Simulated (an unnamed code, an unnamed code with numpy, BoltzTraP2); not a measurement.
# Ga2O3: gap and masses at several levels of theory, part 2 of 2

Which level of theory is worth its cost for the band edges of Ga2O3?

unnamed code; DFT PBEsol, scalar-relativistic, plane waves, PAW (the session's first sound run).

So far, gap on the ground-state mesh (eV): step 2 (the cell as tabulated, PBEsol) 2.31; step 4 (ground state, PBE with spin–orbit coupling, PBE spin-orbit) 2.41; step 6 (ground state, BLYP) 2.50; step 7 (curvature at the band edges, BLYP) 2.50; step 8 (ground state, r2SCAN) 3.06.

## Step 9: Effective masses, r2SCAN

Level of this step: DFT r2SCAN, scalar-relativistic, plane waves, PAW (unnamed code).

The geometry of step 7 again, with the functional and the cutoff changed.

The input, input.yaml:

```yaml
crystal:
  lattice:
    - [6.107, -1.51855, 0.0]
    - [6.107, 1.51855, 0.0]
    - [-1.385989, 0.0, 5.630009]
  atoms:
    - { symbol: Ga, position: [0.0910826323, 0.0910826323, 0.795580309] }
    - { symbol: Ga, position: [0.9089173677, 0.9089173677, 0.204419691] }
    - { symbol: Ga, position: [0.6588755172, 0.6588755172, 0.3142034553] }
    - { symbol: Ga, position: [0.3411244828, 0.3411244828, 0.6857965447] }
    - { symbol: O, position: [0.1666836196, 0.1666836196, 0.1096435699] }
    - { symbol: O, position: [0.8333163804, 0.8333163804, 0.8903564301] }
    - { symbol: O, position: [0.1728286643, 0.1728286643, 0.5616547945] }
    - { symbol: O, position: [0.8271713357, 0.8271713357, 0.4383452055] }
    - { symbol: O, position: [0.4962133323, 0.4962133323, 0.2550998777] }
    - { symbol: O, position: [0.5037866677, 0.5037866677, 0.7449001223] }
kpoints:
  mp_grid: { grid: [10, 10, 6] }
hamiltonian:
  xc: r2scan
scf:
  occupations: { method: gaussian, width: 0.01 }
  n_extra_bands: 16
output:
  eigenvalues: true
  eigenstates:
    kpoints:
      - [0.0, 0.0, 0.0]
      - [0.007775674, 0.007775674, -0.001764696]
      - [-0.001933478, 0.001933478, 0.0]
      - [0.0, 0.0, 0.00716835]
      - [0.004131056, 0.006865407, -0.001247829]
      - [0.006865407, 0.004131056, -0.001247829]
      - [0.005498232, 0.005498232, 0.00382096]
      - [0.005498232, 0.005498232, -0.006316617]
      [... 151 more points cut here ...]
checkpoint:
  read: start.run
  write: ck
  compress: false
  write_wavefunctions: false
  write_every: 100000
```

The cutoff isn't typed and follows the default for these files.

Command:

```
$ dft run input.yaml --threads 4 --pin off --max-ram 16384MiB --backend cpu --events-out ev --progress --plain --runs-dir out
```

Numbers of over 12 decimals in the logs are rounded to 6 here.

Log:

```text
[...]
Crystal: 10 atoms, lattice volume = 104.423 Å³
Basis set: ecut = 500 eV, 2661 PW (Γ), FFT grids on a1−a2, a2, a3, exchange–correlation on 96×192×180 points (64 copies of the dense FFT grid, shifted against one another)
Bands: 60, of which v1, the nominal top of the filled ones, is band 44 counted from 1 (43 counted from 0)
Symmetry: 4 space group operations
[...]
k-points: 172 of 600
[...]
--- Band table (eV; the first three rows and the last of 172) ---
  k-point 0: bands = [... 40 lower, 7.1112, 7.2896, 7.4974, 7.7495, 10.8414, 14.1962, 15.2298, 15.3628, ... 12 higher]
  k-point 1: bands = [... 40 lower, 7.1330, 7.1940, 7.4268, 7.5439, 11.2975, 14.3232, 15.1881, 15.3807, ... 12 higher]
  k-point 2: bands = [... 40 lower, 7.1362, 7.1764, 7.2831, 7.4938, 12.2518, 14.1513, 15.1477, 15.5803, ... 12 higher]
  k-point 171: bands = [... 40 lower, 7.1394, 7.1970, 7.2050, 7.7645, 13.6726, 13.7762, 14.8065, 15.1069, ... 12 higher]
[key lines of the parts left out:]
SCF converged after 2 iterations
Free energy (F): -18577.837595 eV
Fermi energy:    9.311002 eV
```

Run time: 42 s. Hardware: 4 threads of Arm Neoverse V1, shared host; peak memory 1.3 GiB; 2.7 min of CPU time.

Numbers from this step:

```yaml
gap: 3.057 eV
least_direct_gap_at_the_extrema: 3.092 eV
```

Principal masses from central differences at 0.008 and 0.03 1/Å; none where several bands meet, where no mass tensor could be fitted or where the gap at the point is too small for a parabola. Band extrema:

| band | point | k1 | k2 | k3 | valleys in the zone | degeneracy | E - E_VBM (eV) | direct gap there (eV) | m1 (m_e) | m2 (m_e) | m3 (m_e) | DOS mass of one valley (m_e) | conductivity mass (m_e) | non-parabolicity (1/eV) |
| --- | --- | --- | --- | --- | --- | --- | --- | --- | --- | --- | --- | --- | --- | --- |
| conduction | Γ | 0 | 0 | 0 | 1 | 1 | 3.057 | 3.092 | 0.252 | 0.26 | 0.265 | 0.259 | 0.259 | - |
| valence | (-0.55,-0.45,0.5) | 0.4495 | -0.4484 | -0.4998 | 2 | 1 | 0 | 6.197 | 2.79 | 3.11 | 4.27 | 3.33 | 3.28 | - |
| valence | Γ | 0 | 0 | 0 | 1 | 1 | -0.0346 | 3.092 | - | - | - | - | - | - |

The gap goes from 2.30 eV at the first level to 3.06 eV.

## Step 10: Ground state, PBE

The same cell under PBE, so that only the level of theory changes.

This step: DFT PBE, scalar-relativistic, plane waves, PAW (unnamed code).

input.yaml, the sections that differ from step 9:

```yaml
hamiltonian:
  xc: pbe
scf:
  occupations: { method: gaussian, width: 0.01 }
output:
  forces: true
  stress: true
  eigenvalues: true
  populations: true
# crystal, kpoints: as in step 9
# checkpoint: removed
```

Log:

```text
[...]
Crystal: 10 atoms, lattice volume = 104.423 Å³
Basis set: ecut = 420 eV, 2037 PW (Γ), FFT grids on a1−a2, a2, a3, exchange–correlation on 48×90×80 points (8 copies of the dense FFT grid, shifted against one another)
Bands: 54, of which v1, the nominal top of the filled ones, is band 44 counted from 1 (43 counted from 0)
Symmetry: 4 space group operations
[...]
k-point 171: bands = [... 40 lower, 7.5805, 7.6432, 7.6548, 8.2185, 13.4295, 13.5490, 14.5056, 14.7845, ... 6 higher]
--- Löwdin populations: 10 sites ---
  site symbol       q [e]
     0     Ga     11.9506
     1     Ga     11.9506
     2     Ga     11.9743
     3     Ga     11.9743
     4      O      6.6568
     5      O      6.6568
     6      O      6.6322
     7      O      6.6322
     8      O      6.6507
     9      O      6.6507
  spilling = 0.003077 (of n_electrons = 88.000000)
[key lines of the parts left out:]
SCF converged after 7 iterations
Free energy (F): -18539.983741 eV
Fermi energy:    9.437004 eV
P = ⅓ Tr σ = 8.9688 GPa (89.688 kbar)
```

Elapsed: 18 s, on 4 threads; peak memory 0.9 GiB; 69 s of CPU time.

Numbers from this step:

- free energy: -18539.9837 eV
- pressure: 8.969 GPa
- energy per atom: -1853.9984 eV
- gap on the ground-state mesh: 2.405 eV
- direct gap on the ground-state mesh: 2.432 eV

Against step 8 (now PBE and cutoff 420 eV), the gap on the ground-state mesh goes from 3.06 to 2.40 eV and the pressure goes from 0.658 GPa to 8.97 GPa.

## Step 11: Curvature at the band edges, PBE

The geometry of step 9 again, with the functional and the cutoff changed.

Edit input.yaml of step 10 so:

```diff
@@ -22,6 +22,21 @@
   occupations: { method: gaussian, width: 0.01 }
+  n_extra_bands: 16
 output:
-  forces: true
-  stress: true
   eigenvalues: true
-  populations: true
+  eigenstates:
+    kpoints:
+      - [0.0, 0.0, 0.0]
+      - [0.007775674, 0.007775674, -0.001764696]
+      - [-0.001933478, 0.001933478, 0.0]
+      - [0.0, 0.0, 0.00716835]
+      - [0.004131056, 0.006865407, -0.001247829]
+      - [0.006865407, 0.004131056, -0.001247829]
+      - [0.005498232, 0.005498232, 0.00382096]
+      - [0.005498232, 0.005498232, -0.006316617]
+      [... 151 more points cut here ...]
+checkpoint:
+  read: start.run
+  write: ck
+  compress: false
+  write_wavefunctions: false
+  write_every: 100000
```

Log:

```text
[...]
Crystal: 10 atoms, lattice volume = 104.423 Å³
Basis set: ecut = 420 eV, 2037 PW (Γ), FFT grids on a1−a2, a2, a3
Bands: 60, of which v1, the nominal top of the filled ones, is band 44 counted from 1 (43 counted from 0)
Symmetry: 4 space group operations
[...]
k-points: 172 of 600
[...]
--- Band table (eV; the first three rows and the last of 172) ---
  k-point 0: bands = [... 40 lower, 7.5593, 7.7459, 7.9446, 8.2078, 10.6394, 13.9295, 14.9897, 15.0112, ... 12 higher]
  k-point 1: bands = [... 40 lower, 7.5786, 7.6326, 7.8847, 7.9900, 11.1198, 14.0583, 14.8661, 15.1129, ... 12 higher]
  k-point 2: bands = [... 40 lower, 7.5825, 7.6387, 7.7167, 7.9465, 12.0715, 13.9037, 14.8264, 15.2933, ... 12 higher]
  k-point 171: bands = [... 40 lower, 7.5805, 7.6432, 7.6548, 8.2185, 13.4294, 13.5490, 14.5056, 14.7845, ... 12 higher]
[key lines of the parts left out:]
SCF converged after 2 iterations
Free energy (F): -18539.983760 eV
Fermi energy:    9.436989 eV
```

The job ended after 20 s (4 threads; peak memory 0.96 GiB; 80 s of CPU time).

Numbers from this step:

```
free energy                     : -18539.9838 eV
gap                             : 2.401 eV
least direct gap at the extrema : 2.432 eV
```

Principal masses from central differences at 0.008 and 0.03 1/Å; none where several bands meet, where no mass tensor could be fitted or where the gap at the point is too small for a parabola. Band extrema:

| band | point | k1 | k2 | k3 | valleys in the zone | degeneracy | E - E_VBM (eV) | direct gap there (eV) | m1 (m_e) | m2 (m_e) | m3 (m_e) | DOS mass of one valley (m_e) | conductivity mass (m_e) | non-parabolicity (1/eV) |
| --- | --- | --- | --- | --- | --- | --- | --- | --- | --- | --- | --- | --- | --- | --- |
| conduction | Γ | 0 | 0 | 0 | 1 | 1 | 2.401 | 2.432 | 0.23 | 0.24 | 0.25 | 0.24 | 0.24 | - |
| valence | (-0.55,-0.45,0.5) | 0.4491 | -0.4478 | 0.4996 | 2 | 1 | 0 | 5.495 | 3 | 3.18 | 4.28 | 3.44 | 3.4 | - |
| valence | Γ | 0 | 0 | 0 | 1 | 1 | -0.0302 | 2.432 | - | - | - | - | - | - |

The gap goes from 2.30 eV at the first level to 2.40 eV.

## Step 12: Ground state, LDA

The same cell under LDA, so that only the level of theory changes.

This step: DFT LDA, scalar-relativistic, plane waves, PAW (unnamed code).

input.yaml, the sections that differ from step 11:

```yaml
hamiltonian:
  xc: lda
scf:
  occupations: { method: gaussian, width: 0.01 }
output:
  forces: true
  stress: true
  eigenvalues: true
  populations: true
# crystal, kpoints: as in step 11
# checkpoint: removed
```

Log:

```text
[...]
Crystal: 10 atoms, lattice volume = 104.423 Å³
Basis set: ecut = 420 eV, 2037 PW (Γ), FFT grids on a1−a2, a2, a3
Bands: 54, of which v1, the nominal top of the filled ones, is band 44 counted from 1 (43 counted from 0)
Symmetry: 4 space group operations
[...]
k-points: 172 of 600
[...]
k-point 171: bands = [... 40 lower, 7.1631, 7.2323, 7.2500, 7.8308, 12.9059, 13.0127, 13.9647, 14.2114, ... 6 higher]
--- Löwdin populations: 10 sites ---
  site symbol       q [e]
     0     Ga     11.9986
     1     Ga     11.9986
     2     Ga     12.0275
     3     Ga     12.0275
     4      O      6.6221
     5      O      6.6221
     6      O      6.5966
     7      O      6.5966
     8      O      6.6162
     9      O      6.6162
  spilling = 0.003156 (of n_electrons = 88.000000)
[key lines of the parts left out:]
SCF converged after 8 iterations
Free energy (F): -18163.869212 eV
Fermi energy:    8.994558 eV
P = ⅓ Tr σ = -4.6143 GPa (-46.143 kbar)
```

Elapsed: 19 s, on 4 threads; peak memory 0.89 GiB.

Numbers from this step:

```
free energy                         : -18163.8692 eV
pressure                            : -4.614 GPa
energy per atom                     : -1816.3869 eV
gap on the ground-state mesh        : 2.296 eV
direct gap on the ground-state mesh : 2.324 eV
```

Against step 10 (now LDA), the gap on the ground-state mesh goes from 2.40 to 2.30 eV.

## Step 13: Curvature at the band edges, LDA

The geometry of step 11 again, with the functional changed.

Edit input.yaml of step 12 so:

```diff
@@ -22,6 +22,21 @@
   occupations: { method: gaussian, width: 0.01 }
+  n_extra_bands: 16
 output:
-  forces: true
-  stress: true
   eigenvalues: true
-  populations: true
+  eigenstates:
+    kpoints:
+      - [0.0, 0.0, 0.0]
+      - [0.007775674, 0.007775674, -0.001764696]
+      - [-0.001933478, 0.001933478, 0.0]
+      - [0.0, 0.0, 0.00716835]
+      - [0.004131056, 0.006865407, -0.001247829]
+      - [0.006865407, 0.004131056, -0.001247829]
+      - [0.005498232, 0.005498232, 0.00382096]
+      - [0.005498232, 0.005498232, -0.006316617]
+      [... 151 more points cut here ...]
+checkpoint:
+  read: start.run
+  write: ck
+  compress: false
+  write_wavefunctions: false
+  write_every: 100000
```

Log:

```text
[...]
Crystal: 10 atoms, lattice volume = 104.423 Å³
Basis set: ecut = 420 eV, 2037 PW (Γ), FFT grids on a1−a2, a2, a3
Bands: 60, of which v1, the nominal top of the filled ones, is band 44 counted from 1 (43 counted from 0)
Symmetry: 4 space group operations
[...]
k-points: 172 of 600
[...]
--- Band table (eV; the first three rows and the last of 172) ---
  k-point 0: bands = [... 40 lower, 7.1545, 7.3449, 7.5462, 7.8187, 10.1423, 13.3523, 14.3701, 14.4282, ... 12 higher]
  k-point 1: bands = [... 40 lower, 7.1743, 7.2209, 7.4881, 7.5943, 10.6253, 13.4872, 14.2826, 14.5066, ... 12 higher]
  k-point 2: bands = [... 40 lower, 7.1771, 7.2328, 7.3047, 7.5523, 11.5704, 13.3634, 14.2537, 14.6780, ... 12 higher]
  k-point 171: bands = [... 40 lower, 7.1631, 7.2323, 7.2500, 7.8308, 12.9059, 13.0127, 13.9647, 14.2114, ... 12 higher]
[key lines of the parts left out:]
SCF converged after 2 iterations
Free energy (F): -18163.869212 eV
Fermi energy:    8.994557 eV
```

Run time: 20 s. Hardware: 4 threads; peak memory 0.95 GiB.

Numbers from this step:

* gap: 2.292 eV
* least direct gap at the extrema: 2.324 eV

Principal masses from central differences at 0.008 and 0.03 1/Å; none where several bands meet, where no mass tensor could be fitted or where the gap at the point is too small for a parabola. Band extrema:

| band | point | k1 | k2 | k3 | valleys in the zone | degeneracy | E - E_VBM (eV) | direct gap there (eV) | m1 (m_e) | m2 (m_e) | m3 (m_e) | DOS mass of one valley (m_e) | conductivity mass (m_e) | non-parabolicity (1/eV) |
| --- | --- | --- | --- | --- | --- | --- | --- | --- | --- | --- | --- | --- | --- | --- |
| conduction | Γ | 0 | 0 | 0 | 1 | 1 | 2.292 | 2.324 | 0.227 | 0.236 | 0.248 | 0.237 | 0.237 | - |
| valence | (-0.55,-0.45,0.5) | 0.4493 | -0.4479 | 0.4987 | 2 | 1 | 0 | 5.355 | 3 | 3.14 | 4.15 | 3.4 | 3.36 | - |
| valence | Γ | 0 | 0 | 0 | 1 | 1 | -0.0317 | 2.324 | - | - | - | - | - | - |

The gap goes from 2.30 eV at the first level to 2.29 eV.

## Step 14: The levels side by side

This step: a comparison of the levels above (unnamed code with numpy post-processing).

Conductivity masses. Electrons: from the curvature at the edge. Holes: from the curvature at the edge. CPU times add up the ground-state, band and mass runs of each level on shared hosts; where the first level's ground state is a relaxation, they do not compare like with like.

| level | gap (eV) | VBM | CBM | electron conductivity mass (mₑ) | hole conductivity mass (mₑ) | CPU (s) |
| --- | --- | --- | --- | --- | --- | --- |
| PBEsol, PAW | 2.303 | k = (-0.55, -0.45, 0.5) | Γ | 0.233 | 3.36 | 748 |
| PBE, spin-orbit coupling, PAW | 2.402 | k = (-0.55, -0.45, 0.5) | Γ | 0.24 | 3.4 | 5013 |
| BLYP, PAW | 2.498 | k = (-0.55, -0.45, 0.5) | Γ | 0.249 | 3.46 | 375 |
| r2SCAN, PAW | 3.057 | k = (-0.55, -0.45, 0.5) | Γ | 0.259 | 3.28 | 790 |
| PBE, PAW | 2.401 | k = (-0.55, -0.45, 0.5) | Γ | 0.24 | 3.4 | 363 |
| LDA, PAW | 2.292 | k = (-0.55, -0.45, 0.5) | Γ | 0.237 | 3.36 | 366 |

## Step 15: Results

| Property | Result |
| --- | --- |
| PBEsol, PAW | gap 2.30 eV, k = (-0.55, -0.45, 0.5) to Γ, electron conductivity mass 0.233 mₑ |
| PBE, spin-orbit coupling, PAW | gap 2.40 eV, k = (-0.55, -0.45, 0.5) to Γ, electron conductivity mass 0.24 mₑ |
| BLYP, PAW | gap 2.50 eV, k = (-0.55, -0.45, 0.5) to Γ, electron conductivity mass 0.249 mₑ |
| r2SCAN, PAW | gap 3.06 eV, k = (-0.55, -0.45, 0.5) to Γ, electron conductivity mass 0.259 mₑ |
| PBE, PAW | gap 2.40 eV, k = (-0.55, -0.45, 0.5) to Γ, electron conductivity mass 0.24 mₑ |
| LDA, PAW | gap 2.29 eV, k = (-0.55, -0.45, 0.5) to Γ, electron conductivity mass 0.237 mₑ |

The electron mass moves less than the gap (0.23 to 0.26 mₑ), so the choice among these levels matters little for it. At the common cell the levels leave pressures from -4.6 to 14.0 GPa; each relaxed on its own would give another gap. Spin–orbit coupling changes the gap by 0.00 eV. The widest gap comes from a level without spin–orbit coupling, which acts on the edges that have heavy-atom p or d character. Every level here is semilocal, and such functionals tend to give gaps that are too small, so their spread is no measure of the error. All levels share one cell, so the differences come from the level of theory, with the cutoffs and files that go with it.

Computed beside measured:

| quantity | measured | PBEsol | PBE spin-orbit | BLYP | r2SCAN | PBE | LDA |
| --- | --- | --- | --- | --- | --- | --- | --- |
| band gap (direct gap) (eV) | 4.6 | 2.33 (-2.27 eV) | 2.43 (-2.17 eV) | 2.53 (-2.07 eV) | 3.09 (-1.51 eV) | 2.43 (-2.17 eV) | 2.32 (-2.28 eV) |
| effective mass (band mass at the minimum) (m_e) | 0.28 | 0.23 (-16.8 %) | - | - | - | - | - |

Cost of the run behind each value, in core time: PBEsol 93 s, PBE spin-orbit 20 min, BLYP 82 s, r2SCAN 2.8 min, PBE 82 s, LDA 81 s.

Measured values from pmc:11328124 (2024) and arxiv:1908.09569 (2019).

**Verdict.** For the band gap, of the levels listed nearest comes r2SCAN (-1.51 eV, a clear miss) and farthest LDA (-2.28 eV, a clear miss). Local and semilocal functionals usually give gaps below the measured ones. An optical gap can lie under the band gap by the exciton's binding. Zero-point and thermal motion shift the measured gap. The effective mass is off by -16.8 %: fair agreement.

[Launcher and loader lines and one remark on files are left out of these logs.]

[Logs are printed without paths, hosts, clocks, repeated set-up lines and the standing remarks that a program may print on its own settings, such as how far it seeks lower states.]

[Hosts, paths, dates, database ids (printed as entryN), source tags and the programs' standing remarks are cut or masked in the printed files.]
